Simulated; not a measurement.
# The complex V_B-C_P in BP (F-43m) at charge −1

One charge state (−1) of a complex in BP (F-43m), run in a cell of 54 host atoms with 1 site emptied and C put on another atom's site.

Calculated with an electronic-structure code; plane-wave PAW DFT, r2SCAN; relaxation and single points of a defect supercell at fixed charge in a uniform background.

## (1) The structure

The cell holds 53 atoms: 26 B, 26 P and 1 C. Its edges and angles: a = 9.623 Å, b = 9.623 Å, c = 9.623 Å, α = 60.0°, β = 60.0°, γ = 60.0°. It derives from BP (space group F-43m). Nearest the centre at fractional (0.625, 0.292, 0.625): C22 at 0.98 Å, P24 at 2.47 Å, P40 at 2.47 Å, P28 at 2.47 Å, B41 at 2.47 Å, B45 at 2.47 Å, B29 at 2.47 Å, B5 at 3.35 Å. The cell carries charge −1.

Screening for the image-charge correction: ε∞ = 9.31, ε0 = 9.42, computed on the host (DFPT, PBEsol, on the r2SCAN cell), and a cell off the functional's own equilibrium shifts the ionic part.

The cell's shortest repeat is 9.6 Å.

The total moment is held at 1 μB.

## (2) Relaxing the atoms, r2SCAN

Each atom starts 0.05 Å or so off its site in a random direction: a symmetric start keeps its symmetry, and would miss off-centre moves and Jahn–Teller distortions. Forces are taken on a 2×2×2 shifted mesh. The cell holds 1 electron more than the neutral one, with a uniform background that keeps it neutral on the whole. The electron count is odd, so at least one spin is unpaired; this run locks the moment at 1 μB.

Contents of qm1_M1.relax/input.yaml:

```yaml
crystal:
  lattice:
    - [0.0, 6.80455623, 6.80455623]
    - [6.80455623, 0.0, 6.80455623]
    - [6.80455623, 6.80455623, 0.0]
  atoms:
    - { symbol: B, position: [0.0, 0.0, 0.0] }
    - { symbol: P, position: [0.25, 0.25, 0.25] }
    - { symbol: B, position: [0.0, 0.0, 0.33333333] }
    - { symbol: P, position: [0.25, 0.25, 0.58333333] }
    - { symbol: B, position: [0.0, 0.0, 0.66666667] }
    - { symbol: P, position: [0.25, 0.25, 0.91666667] }
    - { symbol: B, position: [0.0, 0.33333333, 0.0] }
    - { symbol: P, position: [0.25, 0.58333333, 0.25] }
    - { symbol: B, position: [0.0, 0.33333333, 0.33333333] }
    - { symbol: P, position: [0.25, 0.58333333, 0.58333333] }
    - { symbol: B, position: [0.0, 0.33333333, 0.66666667] }
    - { symbol: P, position: [0.25, 0.58333333, 0.91666667] }
    - { symbol: B, position: [0.0, 0.66666667, 0.0] }
    - { symbol: P, position: [0.25, 0.91666667, 0.25] }
    - { symbol: B, position: [0.0, 0.66666667, 0.33333333] }
    - { symbol: P, position: [0.25, 0.91666667, 0.58333333] }
    - { symbol: B, position: [0.0, 0.66666667, 0.66666667] }
    - { symbol: P, position: [0.25, 0.91666667, 0.91666667] }
    - { symbol: B, position: [0.33333333, 0.0, 0.0] }
    - { symbol: P, position: [0.58333333, 0.25, 0.25] }
    - { symbol: B, position: [0.33333333, 0.0, 0.33333333] }
    - { symbol: C, position: [0.58333333, 0.25, 0.58333333] }
    - { symbol: B, position: [0.33333333, 0.0, 0.66666667] }
    - { symbol: P, position: [0.58333333, 0.25, 0.91666667] }
    - { symbol: B, position: [0.33333333, 0.33333333, 0.0] }
    - { symbol: P, position: [0.58333333, 0.58333333, 0.25] }
    - { symbol: B, position: [0.33333333, 0.33333333, 0.33333333] }
    - { symbol: P, position: [0.58333333, 0.58333333, 0.58333333] }
    - { symbol: B, position: [0.33333333, 0.33333333, 0.66666667] }
    - { symbol: P, position: [0.58333333, 0.58333333, 0.91666667] }
    - { symbol: B, position: [0.33333333, 0.66666667, 0.0] }
    - { symbol: P, position: [0.58333333, 0.91666667, 0.25] }
    - { symbol: B, position: [0.33333333, 0.66666667, 0.33333333] }
    - { symbol: P, position: [0.58333333, 0.91666667, 0.58333333] }
    - { symbol: B, position: [0.33333333, 0.66666667, 0.66666667] }
    - { symbol: P, position: [0.58333333, 0.91666667, 0.91666667] }
    - { symbol: B, position: [0.66666667, 0.0, 0.0] }
    - { symbol: P, position: [0.91666667, 0.25, 0.25] }
    - { symbol: B, position: [0.66666667, 0.0, 0.33333333] }
    - { symbol: P, position: [0.91666667, 0.25, 0.58333333] }
    - { symbol: B, position: [0.66666667, 0.0, 0.66666667] }
    - { symbol: P, position: [0.91666667, 0.25, 0.91666667] }
    - { symbol: B, position: [0.66666667, 0.33333333, 0.0] }
    - { symbol: P, position: [0.91666667, 0.58333333, 0.25] }
    - { symbol: B, position: [0.66666667, 0.33333333, 0.33333333] }
    - { symbol: P, position: [0.91666667, 0.58333333, 0.58333333] }
    - { symbol: P, position: [0.91666667, 0.58333333, 0.91666667] }
    - { symbol: B, position: [0.66666667, 0.66666667, 0.0] }
    - { symbol: P, position: [0.91666667, 0.91666667, 0.25] }
    - { symbol: B, position: [0.66666667, 0.66666667, 0.33333333] }
    - { symbol: P, position: [0.91666667, 0.91666667, 0.58333333] }
    - { symbol: B, position: [0.66666667, 0.66666667, 0.66666667] }
    - { symbol: P, position: [0.91666667, 0.91666667, 0.91666667] }
  host:
    repeats: [3, 3, 3]
    atoms:
      - { symbol: B, position: [0.0, 0.0, 0.0] }
      - { symbol: P, position: [0.75, 0.75, 0.75] }
total_charge: -1
basis:
  ecutwfc: 500
  xc_grid: 2
hamiltonian:
  xc: r2scan
  pseudopotentials: { kind: paw, paw: { folder: soft_1 } }
kpoints:
  mp_grid: { grid: [2, 2, 2], shift: [0.5, 0.5, 0.5] }
magnetization:
  spin_polarized: true
  initial_magnetization: 1
  spin_locking: { lock_magnetization: hard }
scf:
  occupations: { method: fixed }
  max_iter: 80
output:
  forces: true
  charged_corrections:
    epsilon: 9.31
    static_epsilon: 9.42
    defect_position: [0.625, 0.291667, 0.625]
relax:
  f_tol: 0.02
  max_steps: 80
  random_displacement: { amplitude: 0.05, seed: 8925 }
checkpoint:
  write: "../qm1_M1.relax.run"
  compress: false
  write_wavefunctions: true
  write_every: 100000
```

Started as:

```sh
> dft run input.yaml --threads 4 --pin off --max-ram 7536MiB --backend cpu --events-out ev --progress --plain --runs-dir out
```

Numbers of over 12 decimals in the logs are rounded to 6 here.

Log:

```text
[... repeated set-up lines and file paths are left out, and long positions are rounded to six places ...]
Warning: This run holds its total moment fixed (magnetization.spin_locking.lock_magnetization: hard) and mixes its density by anderson or broyden (scf.mixing.algorithm, typed or taken by auto). [...]
Engine: dft, aarch64-unknown-linux-gnu
Pseudopotentials: kind: paw
Pseudopotential: B, paw, valence charge 3, recommended cutoff 500 eV (meta_gga), soft_1/B.paw
Pseudopotential: P, paw, valence charge 5, recommended cutoff 500 eV (meta_gga), soft_1/P.paw
Pseudopotential: C, paw, valence charge 4, recommended cutoff 500 eV (meta_gga), soft_1/C.paw
Functional definition: r2SCAN
  parameter k0 = 0.174
  parameter k1 = 0.065
  parameter a1 = 4.9479
  exchange = r2scan_x(k0 = k0, k1 = k1, a1 = a1)
  correlation = r2scan_c
Crystal: 53 atoms, lattice volume = 630.129 Å³
Basis set: ecut = 500 eV, 16049 PW (Γ), exchange–correlation on 144×144×144 points (8 copies of the dense FFT grid, shifted against one another)
Bands: 160, of which v1, the nominal top of the filled ones, is band 107 counted from 1 (106 counted from 0)
Symmetry: 1 space group operations
k-points: 4 of 8 (time reversal used)
Non-local potential: B, projectors of the file, l = 0: 2, l = 1: 2, l = 2: 1
Non-local potential: P, projectors of the file, l = 0: 2, l = 1: 2, l = 2: 1
Non-local potential: C, projectors of the file, l = 0: 2, l = 1: 2, l = 2: 1
PAW form: soft (Blöchl's): semilocal exchange-correlation on the pseudo side does not see the compensation charge
PAW frozen core: B, regenerated for the run's functional (the file was generated under x = pbe(κ = 0.804, μ = 0.219515), c = pbe(β = 0.066725))
PAW frozen core: P, regenerated for the run's functional (the file was generated under x = pbe(κ = 0.804, μ = 0.219515), c = pbe(β = 0.066725))
PAW frozen core: C, regenerated for the run's functional (the file was generated under x = pbe(κ = 0.804, μ = 0.219515), c = pbe(β = 0.066725))
PAW one-centre angular grid: B, 302 points (default); XC on 223 of its mesh's 2233 points in the sphere
PAW one-centre angular grid: P, 302 points (default); XC on 160 Gauss nodes
PAW one-centre angular grid: C, 302 points (default); XC on 219 of its mesh's 2255 points in the sphere
Initial density: superposition of atomic densities (chi_scale 0.1, normalization cell, long waves kept (reshape's long-wave potential 0.13 eV rms))
Starting moments: Σ|m| = 1 μB on 53 of 53 sites
Initial wavefunctions: pseudopotential atomic-orbital guess
Functional: x = r2scan, c = r2scan; τ floored in thin density (d = 2e-4 eV/Å³)
SCF iter   1: F=—  HF=-24076.947048 eV  |F-HF|=—  |Δ(HF+E_count)|=         —  Δρ=4.14e-2 (↑4.11e-2 ↓4.14e-2)  dr2=4.60e1  dr2_τ=1.36e0  dr2_m=3.82e-2  M=1.000 μB ∫|m|=1.003 μB  β_m=1.20  ethr=3.10e-3  ⟨swp⟩=5.4  Hψ=4788  notcnv=0  defer=402
preconditioner: auto → Resta (q_TF=auto, 2.277 Å⁻¹)  ε∞=4.5  [insulator: Δε(μ)=0.027 eV  Ē_g=11.547 eV  n_scr=136 (ndim 8)  ℏωp=21.6 eV  f_vac=0.000  ε∞_Penn≈4.5]
spin=Collinear: Resta preconditioning applied to the charge; magnetization (m = ρ↑ − ρ↓) channel mixes plain (no charge-response kernel on spin).
SCF iter   2: F=—  HF=-24071.090344 eV  |F-HF|=—  |Δ(HF+E_count)|=    5.86e0  Δρ=2.85e-2 (↑2.85e-2 ↓2.85e-2)  dr2=2.06e1  dr2_τ=4.47e-2  dr2_m=2.03e-3  M=1.000 μB ∫|m|=1.101 μB  β_m=1.20  ethr=3.10e-3  ⟨swp⟩=2.0  Hψ=1996  notcnv=0  defer=409  κ⁻¹=1.0e0(r=1)
SCF iter   3: F=—  HF=-24068.093986 eV  |F-HF|=—  |Δ(HF+E_count)|=    3.00e0  Δρ=1.04e-2 (↑1.04e-2 ↓1.04e-2)  dr2=2.45e0  dr2_τ=1.08e-2  dr2_m=1.73e-3  M=1.000 μB ∫|m|=1.362 μB  β_m=1.20  ethr=3.10e-3  ⟨swp⟩=2.0  Hψ=1779  notcnv=0  defer=409  κ⁻¹=7.0e-2(r=2)
SCF iter   4: F=—  HF=-24068.038120 eV  |F-HF|=—  |Δ(HF+E_count)|=   5.59e-2  Δρ=5.51e-3 (↑5.51e-3 ↓5.03e-3)  dr2=7.11e-1  dr2_τ=2.48e-3  dr2_m=6.87e-3  M=1.000 μB ∫|m|=1.650 μB  β_m=1.20  ethr=1.15e-3  ⟨swp⟩=3.0  Hψ=2004  notcnv=0  defer=412  κ⁻¹=9.3e-3(r=3)
SCF iter   5: F=—  HF=-24068.059683 eV  |F-HF|=—  |Δ(HF+E_count)|=   2.16e-2  Δρ=2.21e-3 (↑1.71e-3 ↓2.21e-3)  dr2=1.02e-1  dr2_τ=2.50e-3  dr2_m=3.91e-3  M=1.000 μB ∫|m|=2.134 μB  β_m=1.20  ethr=3.34e-4  ⟨swp⟩=3.8  Hψ=1607  notcnv=0  defer=412  κ⁻¹=7.0e-3(r=4)
SCF iter   6: F=—  HF=-24068.080816 eV  |F-HF|=—  |Δ(HF+E_count)|=   2.11e-2  Δρ=1.47e-3 (↑1.10e-3 ↓1.47e-3)  dr2=5.74e-2  dr2_τ=5.63e-4  dr2_m=6.86e-4  M=1.000 μB ∫|m|=2.358 μB  β_m=1.20  ethr=4.79e-5  ⟨swp⟩=4.1  Hψ=1791  notcnv=0  defer=412  κ⁻¹=3.8e-4(r=5)
SCF iter   7: F=—  HF=-24068.082296 eV  |F-HF|=—  |Δ(HF+E_count)|=   1.48e-3  Δρ=7.24e-4 (↑7.24e-4 ↓6.55e-4)  dr2=9.00e-3  dr2_τ=1.37e-4  dr2_m=6.28e-5  M=1.000 μB ∫|m|=2.356 μB  β_m=1.20  ethr=2.70e-5  ⟨swp⟩=3.4  Hψ=1582  notcnv=0  defer=412  κ⁻¹=1.0e-4(r=6)
SCF iter   8: F=—  HF=-24068.088323 eV  |F-HF|=—  |Δ(HF+E_count)|=   6.03e-3  Δρ=3.52e-4 (↑3.22e-4 ↓3.52e-4)  dr2=1.89e-3  dr2_τ=3.05e-5  dr2_m=4.01e-5  M=1.000 μB ∫|m|=2.338 μB  β_m=1.20  ethr=4.23e-6  ⟨swp⟩=3.0  Hψ=1935  notcnv=0  defer=412  κ⁻¹=2.6e-5(r=7)
SCF iter   9: F=—  HF=-24068.089446 eV  |F-HF|=—  |Δ(HF+E_count)|=   1.12e-3  Δρ=1.57e-4 (↑1.52e-4 ↓1.57e-4)  dr2=3.61e-4  dr2_τ=5.89e-6  dr2_m=2.94e-6  M=1.000 μB ∫|m|=2.330 μB  β_m=1.20  ethr=8.88e-7  ⟨swp⟩=2.5  Hψ=1595  notcnv=0  defer=412  κ⁻¹=5.9e-6(r=8)
SCF iter  10: F=—  HF=-24068.089648 eV  |F-HF|=—  |Δ(HF+E_count)|=   2.02e-4  Δρ=4.45e-5 (↑4.29e-5 ↓4.45e-5)  dr2=3.38e-5  dr2_τ=2.72e-7  dr2_m=1.16e-6  M=1.000 μB ∫|m|=2.329 μB  β_m=1.20  ethr=1.69e-7  ⟨swp⟩=2.4  Hψ=1592  notcnv=0  defer=412  κ⁻¹=2.1e-6(r=8)
SCF iter  11: F=—  HF=-24068.089666 eV  |F-HF|=—  |Δ(HF+E_count)|=   1.88e-5  Δρ=1.64e-5 (↑1.57e-5 ↓1.64e-5)  dr2=6.29e-6  dr2_τ=7.90e-8  dr2_m=1.65e-7  M=1.000 μB ∫|m|=2.330 μB  β_m=1.20  ethr=4.69e-9  ⟨swp⟩=5.0  Hψ=3695  notcnv=0  κ⁻¹=4.0e-6(r=8)
SCF iter  12: F=-24068.089674 eV  HF=-24068.089672 eV  |F-HF|=1.92e-6  |Δ(HF+E_count)|=   5.70e-6  Δρ=7.59e-6 (↑7.59e-6 ↓7.08e-6)  dr2=9.43e-7  dr2_τ=3.47e-8  dr2_m=3.22e-8  M=1.000 μB ∫|m|=2.331 μB  ethr=2.96e-9  ⟨swp⟩=4.5  Hψ=3153  notcnv=0
SCF 1 converged in 12 iterations: F = -24068.089674 eV  dr2 = 9.43e-7
  greatest PAW one-centre occupation: 0.792 electrons in one spin orbital (limit 2), on the P atom at site 23 (counted from 0), in its partial waves of l = 0
relax step   1: F+E_penalty+E_count = -24068.08967395 eV  Δ(F+E_penalty+E_count) = +0.000e0 eV  max|allowed force component| = 2.939e0 eV/Å  Δτ_max = 0.0000 Å  (12 SCF iters, dr2 threshold 1.00e-5 eV, accepted)
[... the SCF cycles and remarks between the steps are left out from here to the last step ...]
relax step   2: F+E_penalty+E_count = -24070.23474137 eV  Δ(F+E_penalty+E_count) = -2.145e0 eV  max|allowed force component| = 1.748e0 eV/Å  Δτ_max = 0.1948 Å  (9 SCF iters, dr2 threshold 1.00e-4 eV, accepted)
relax step   3: F+E_penalty+E_count = -24071.27929454 eV  Δ(F+E_penalty+E_count) = -1.045e0 eV  max|allowed force component| = 1.163e0 eV/Å  Δτ_max = 0.1240 Å  (8 SCF iters, dr2 threshold 1.00e-4 eV, accepted)
relax step   4: F+E_penalty+E_count = -24071.53388533 eV  Δ(F+E_penalty+E_count) = -2.546e-1 eV  max|allowed force component| = 2.432e-1 eV/Å  Δτ_max = 0.1968 Å  (9 SCF iters, dr2 threshold 1.00e-4 eV, accepted)
relax step   5: F+E_penalty+E_count = -24071.54335645 eV  Δ(F+E_penalty+E_count) = -9.471e-3 eV  max|allowed force component| = 1.063e-1 eV/Å  Δτ_max = 0.0254 Å  (8 SCF iters, dr2 threshold 3.70e-6 eV, accepted)
relax step   6: F+E_penalty+E_count = -24071.54628741 eV  Δ(F+E_penalty+E_count) = -2.931e-3 eV  max|allowed force component| = 2.357e-3 eV/Å  Δτ_max = 0.0065 Å  (7 SCF iters, dr2 threshold 7.06e-7 eV, accepted)
iter 1 solved again at ethr=4.34e-11 eV; its pass at ethr=3.10e-3 eV (dr2=9.24e-8 eV) is discarded
SCF iter   1: F=—  HF=-24071.546287 eV  |F-HF|=—  |Δ(HF+E_count)|=         —  Δρ=2.01e-6 (↑1.94e-6 ↓2.01e-6)  dr2=9.24e-8  dr2_τ=6.11e-10  dr2_m=1.92e-9  M=1.000 μB ∫|m|=2.007 μB  β_m=1.20  ethr=4.34e-11  ⟨swp⟩=1.0  Hψ=3024  notcnv=0  defer=411
SCF iter   2: F=-24071.546287 eV  HF=-24071.546287 eV  |F-HF|=1.27e-8  |Δ(HF+E_count)|=   1.61e-8  Δρ=1.44e-6 (↑1.43e-6 ↓1.44e-6)  dr2=5.13e-8  dr2_τ=2.66e-10  dr2_m=9.70e-11  M=1.000 μB ∫|m|=2.007 μB  ethr=4.34e-11  ⟨swp⟩=2.2  Hψ=3411  notcnv=0
SCF 7 converged in 2 iterations: F = -24071.546287 eV  dr2 = 5.13e-8
relax step   7: F+E_penalty+E_count = -24071.54628742 eV  Δ(F+E_penalty+E_count) = -1.251e-8 eV  max|allowed force component| = 2.355e-3 eV/Å  Δτ_max = 0.0000 Å  (2 SCF iters, accepted)
NSCF: frozen V_eff on 4 k-points
the band table was solved once a step of the walk had ended and its energy, with any forces and stress, was formed, with the checks that follow a solve (7810 applications of the Hamiltonian). They found nothing against the state; [...]
iter 1 solved again at ethr=2.40e-11 eV; its pass at ethr=3.10e-3 eV (dr2=5.12e-8 eV) is discarded
SCF iter   1: F=—  HF=-24071.546287 eV  |F-HF|=—  |Δ(HF+E_count)|=         —  Δρ=1.43e-6 (↑1.43e-6 ↓1.43e-6)  dr2=5.12e-8  dr2_τ=2.66e-10  dr2_m=9.78e-11  M=1.000 μB ∫|m|=2.007 μB  β_m=1.20  ethr=2.40e-11  ⟨swp⟩=1.0  Hψ=3552  notcnv=0
SCF iter   2: F=-24071.546287 eV  HF=-24071.546287 eV  |F-HF|=9.57e-9  |Δ(HF+E_count)|=   7.80e-9  Δρ=1.10e-6 (↑1.09e-6 ↓1.10e-6)  dr2=2.99e-8  dr2_τ=1.54e-10  dr2_m=8.15e-12  M=1.000 μB ∫|m|=2.007 μB  ethr=2.40e-11  ⟨swp⟩=3.0  Hψ=2180  notcnv=0
SCF 8 converged in 2 iterations: F = -24071.546287 eV  dr2 = 2.99e-8
NSCF: frozen V_eff on 4 k-points
the band table was solved once a step of the walk had ended and its energy, with any forces and stress, was formed, with the checks that follow a solve (4936 applications of the Hamiltonian). They found nothing against the state; [...]
SCF converged after 2 iterations
Stability not checked: this state was not tested for a lower state beside it, because the mixer in use, unlike msr1, does not test its closes by its own steps (another_mixer; see scf.mixing.algorithm and scf.lower_state_search)
Magnetization: 1.0000 μB (107.0000 up, 106.0000 down)
Absolute magnetization: 2.0111 μB (∫|ρ↑−ρ↓|, with the PAW one-centre terms)
Spin contamination: 0.3683 ħ² per cell (⟨S²⟩ above its minimum at these occupations)
Per-site moments (μB) at R_I (Å): [(-0.000429673, 0.811116), (0.021492, 0.809123), (0.000586484, 0.806716), [... 50 left out ...]
Free energy (F): -24071.546287 eV
Harris-Foulkes:  -24071.546287 eV  (|F-HF|=9.57e-9)
Internal energy: -24071.546287 eV  (E = F + TS)
E sigma→0 (E₀):  -24071.546287 eV
Fermi energy:    9.456066 (↑ 9.456066, ↓ 9.128705) eV
--- Per-component energies (eV) ---
  E_band       = 444.780158
  E_kinetic    = 3217.864362
  E_local      = -1810.652915  (includes V_loc(G=0)·N_el)
  E_nonlocal   = 1037.469235
  E_hartree    = 520.391510
  E_xc         = -2686.695125
  E_vxc        = -2899.546302  (∫ρ·V_xc dr)
  E_paw        = -16887.701627  (= ΣΔE_a)
  E_vpaw       = -273.540019  (= ΣTr[D̂ρ^β])
  E_aug_tail   = 0.000008  (compensation charges beyond the density's cutoff)
  E_vtau       = 132.402106  (kinetic-family band-sum trace: ∫τ·v_τ [+ j·A + Jᵃ·Aᵃ] dr)
  E_ewald      = -7459.355565
  E_core_change = -2.866170  (= ΣΔE_core)
  E_smearing   = -0.000000  (= −TS)
  E_closure    = 0.000000  (closes the sum)
  E_deformation_potential = -15.838971  (in the stress; not in F)
  Σ components = -24071.546287   (vs F -24071.546287, Δ=0.00e0)
--- Forces (eV/Å), atoms counted from 1 ---
  atom   1  B     -0.00070722     0.00085301    -0.00008492
  atom   2  P      0.00090876     0.00008716    -0.00027543
  [... 2 atoms left out ...]
  atom   5  B     -0.00054685     0.00069354    -0.00025120
  [... 16 atoms left out ...]
  atom  22  C     -0.00123425    -0.00040658    -0.00115081
  [... 1 atom left out ...]
  atom  24  P      0.00028654     0.00002359     0.00080640
  [... 3 atoms left out ...]
  atom  28  P      0.00018606    -0.00082440     0.00026051
  atom  29  B     -0.00043210     0.00035669     0.00155127
  [... 7 atoms left out ...]
  atom  37  B     -0.00005952    -0.00013101     0.00011225
  [... 2 atoms left out ...]
  atom  40  P     -0.00032784    -0.00015074     0.00015939
  atom  41  B      0.00167637     0.00062672     0.00231041
  [... 3 atoms left out ...]
  atom  45  B      0.00156359     0.00141998     0.00030395
  [... 5 atoms left out ...]
  atom  51  P      0.00063695     0.00026858    -0.00135782
  [... 2 atoms left out ...]
  max |Σ_I F_I| component: 4.03e-3 eV/Å
--- Charged-cell corrections in eV (Makov–Payne, q = -1.000 e, ε = 9.420) ---
  F (periodic)     = -24071.546287  (uncorrected; the corrections below are reported, never added to it)
  E_corr1          = +0.257494  (monopole, q²α_M/2εL)
  F Makov-Payne    = -24071.288793  (F + E_corr1; no measured alignment; for a localised charge, not one spread in a band: unchecked)
  no potential alignment in this run, which stands beside a crystal: run the host's input off dft write-host-input, and read the two finished runs by dft place-levels (neither reads a slab, a wire or a sheet, whose cell leaves a vacuum)
--- Band table (eV; the first three rows and the last of 8) ---
  k-point 0 ↑: bands = ["-7.2264", "-6.1996", "-5.5812", "-5.5520", [... 152 left out ...] "15.2651", "15.3137", "15.3138", "15.6319"]
  k-point 1 ↑: bands = ["-6.8922", "-6.5469", "-6.1855", "-5.8634", [... 152 left out ...] "15.2247", "15.2649", "15.3463", "15.3898"]
  [... further k-points left out ...]
--- Relaxed structure (7 steps of the walk, 7 accepted, 0 SCFs on fresh bases) ---
  F+E_penalty+E_count = -24071.54628742 eV   max|allowed force component| = 2.355e-3 eV/Å
  atoms:
    - { symbol: B, position: [-0.000370, -3.182008566237493e-5, 0.000836] }
    - { symbol: P, position: [0.248845, 0.249575, 0.250032] }
    [... 2 atoms left out ...]
    - { symbol: B, position: [-0.001505, 0.002451, 0.666840] }
    [... 16 atoms left out ...]
    - { symbol: C, position: [0.564345, 0.230743, 0.565570] }
    [... 1 atom left out ...]
    - { symbol: P, position: [0.584465, 0.250841, 0.918314] }
    [... 3 atoms left out ...]
    - { symbol: P, position: [0.584478, 0.583467, 0.585661] }
    - { symbol: B, position: [0.361911, 0.320298, 0.655130] }
    [... 7 atoms left out ...]
    - { symbol: B, position: [0.665645, 0.002437, -0.000298] }
    [... 2 atoms left out ...]
    - { symbol: P, position: [0.917091, 0.250858, 0.585667] }
    - { symbol: B, position: [0.653904, 0.028301, 0.655123] }
    [... 3 atoms left out ...]
    - { symbol: B, position: [0.653910, 0.320295, 0.363129] }
    [... 5 atoms left out ...]
    - { symbol: P, position: [0.911629, 0.922437, 0.583240] }
    [... 2 atoms left out ...]
```

It took 6.2 min on 4 threads of Arm Neoverse V2, shared host; peak memory 3.5 GiB; 24 min of CPU time.

Relaxation path:

```tsv
step	energy less that of the first step (eV)	largest force component (eV/Å)
1	0.0000	2.9386
2	-2.1451	1.7477
3	-3.1896	1.1625
4	-3.4442	0.2432
5	-3.4537	0.1063
6	-3.4566	0.0024
7	-3.4566	0.0024
```

The atoms that moved most (Å, from the sites as typed, ahead of the random displacement, the mean shift of all atoms taken out):

```tsv
atom	dx	dy	dz	length
C22	-0.253	-0.253	-0.253	0.439
B45	0.113	0.113	-0.169	0.232
B41	0.113	-0.169	0.113	0.232
B29	-0.168	0.113	0.113	0.232
P51	0.037	-0.038	0.012	0.055
P38	0.037	0.012	-0.038	0.055
P26	0.012	0.037	-0.038	0.055
P36	0.012	-0.038	0.037	0.055
```

The largest force component ends at 0.0024 eV/Å, within the tolerance of 0.02 eV/Å. The energy fell by 3.46 eV, counted from the randomly displaced start.

Neighbours of the ideal centre at the end:

```tsv
atom	distance (Å)
C22	1.422
B45	2.277
B29	2.284
B41	2.286
P28	2.484
P40	2.486
P24	2.493
P26	3.296
P38	3.297
P10	3.301
P51	3.304
P6	3.308
P36	3.309
B50	3.331
B9	3.332
B35	3.336
```

[end of part 1 of 2]

[Logs are printed without paths, hosts, clocks, repeated set-up lines and the standing remarks that a program may print on its own settings, such as how far it seeks lower states.]

[Hosts, paths, dates, database ids (printed as entryN), source tags and the programs' standing remarks are cut or masked in the printed files.]

[A defect's name tells the site on which it was built; relaxed atoms can leave that site.]

[For some hosts the program warned that the k-mesh of the response run may be too coarse for force constants and the static dielectric constant; such warnings are not shown here.]
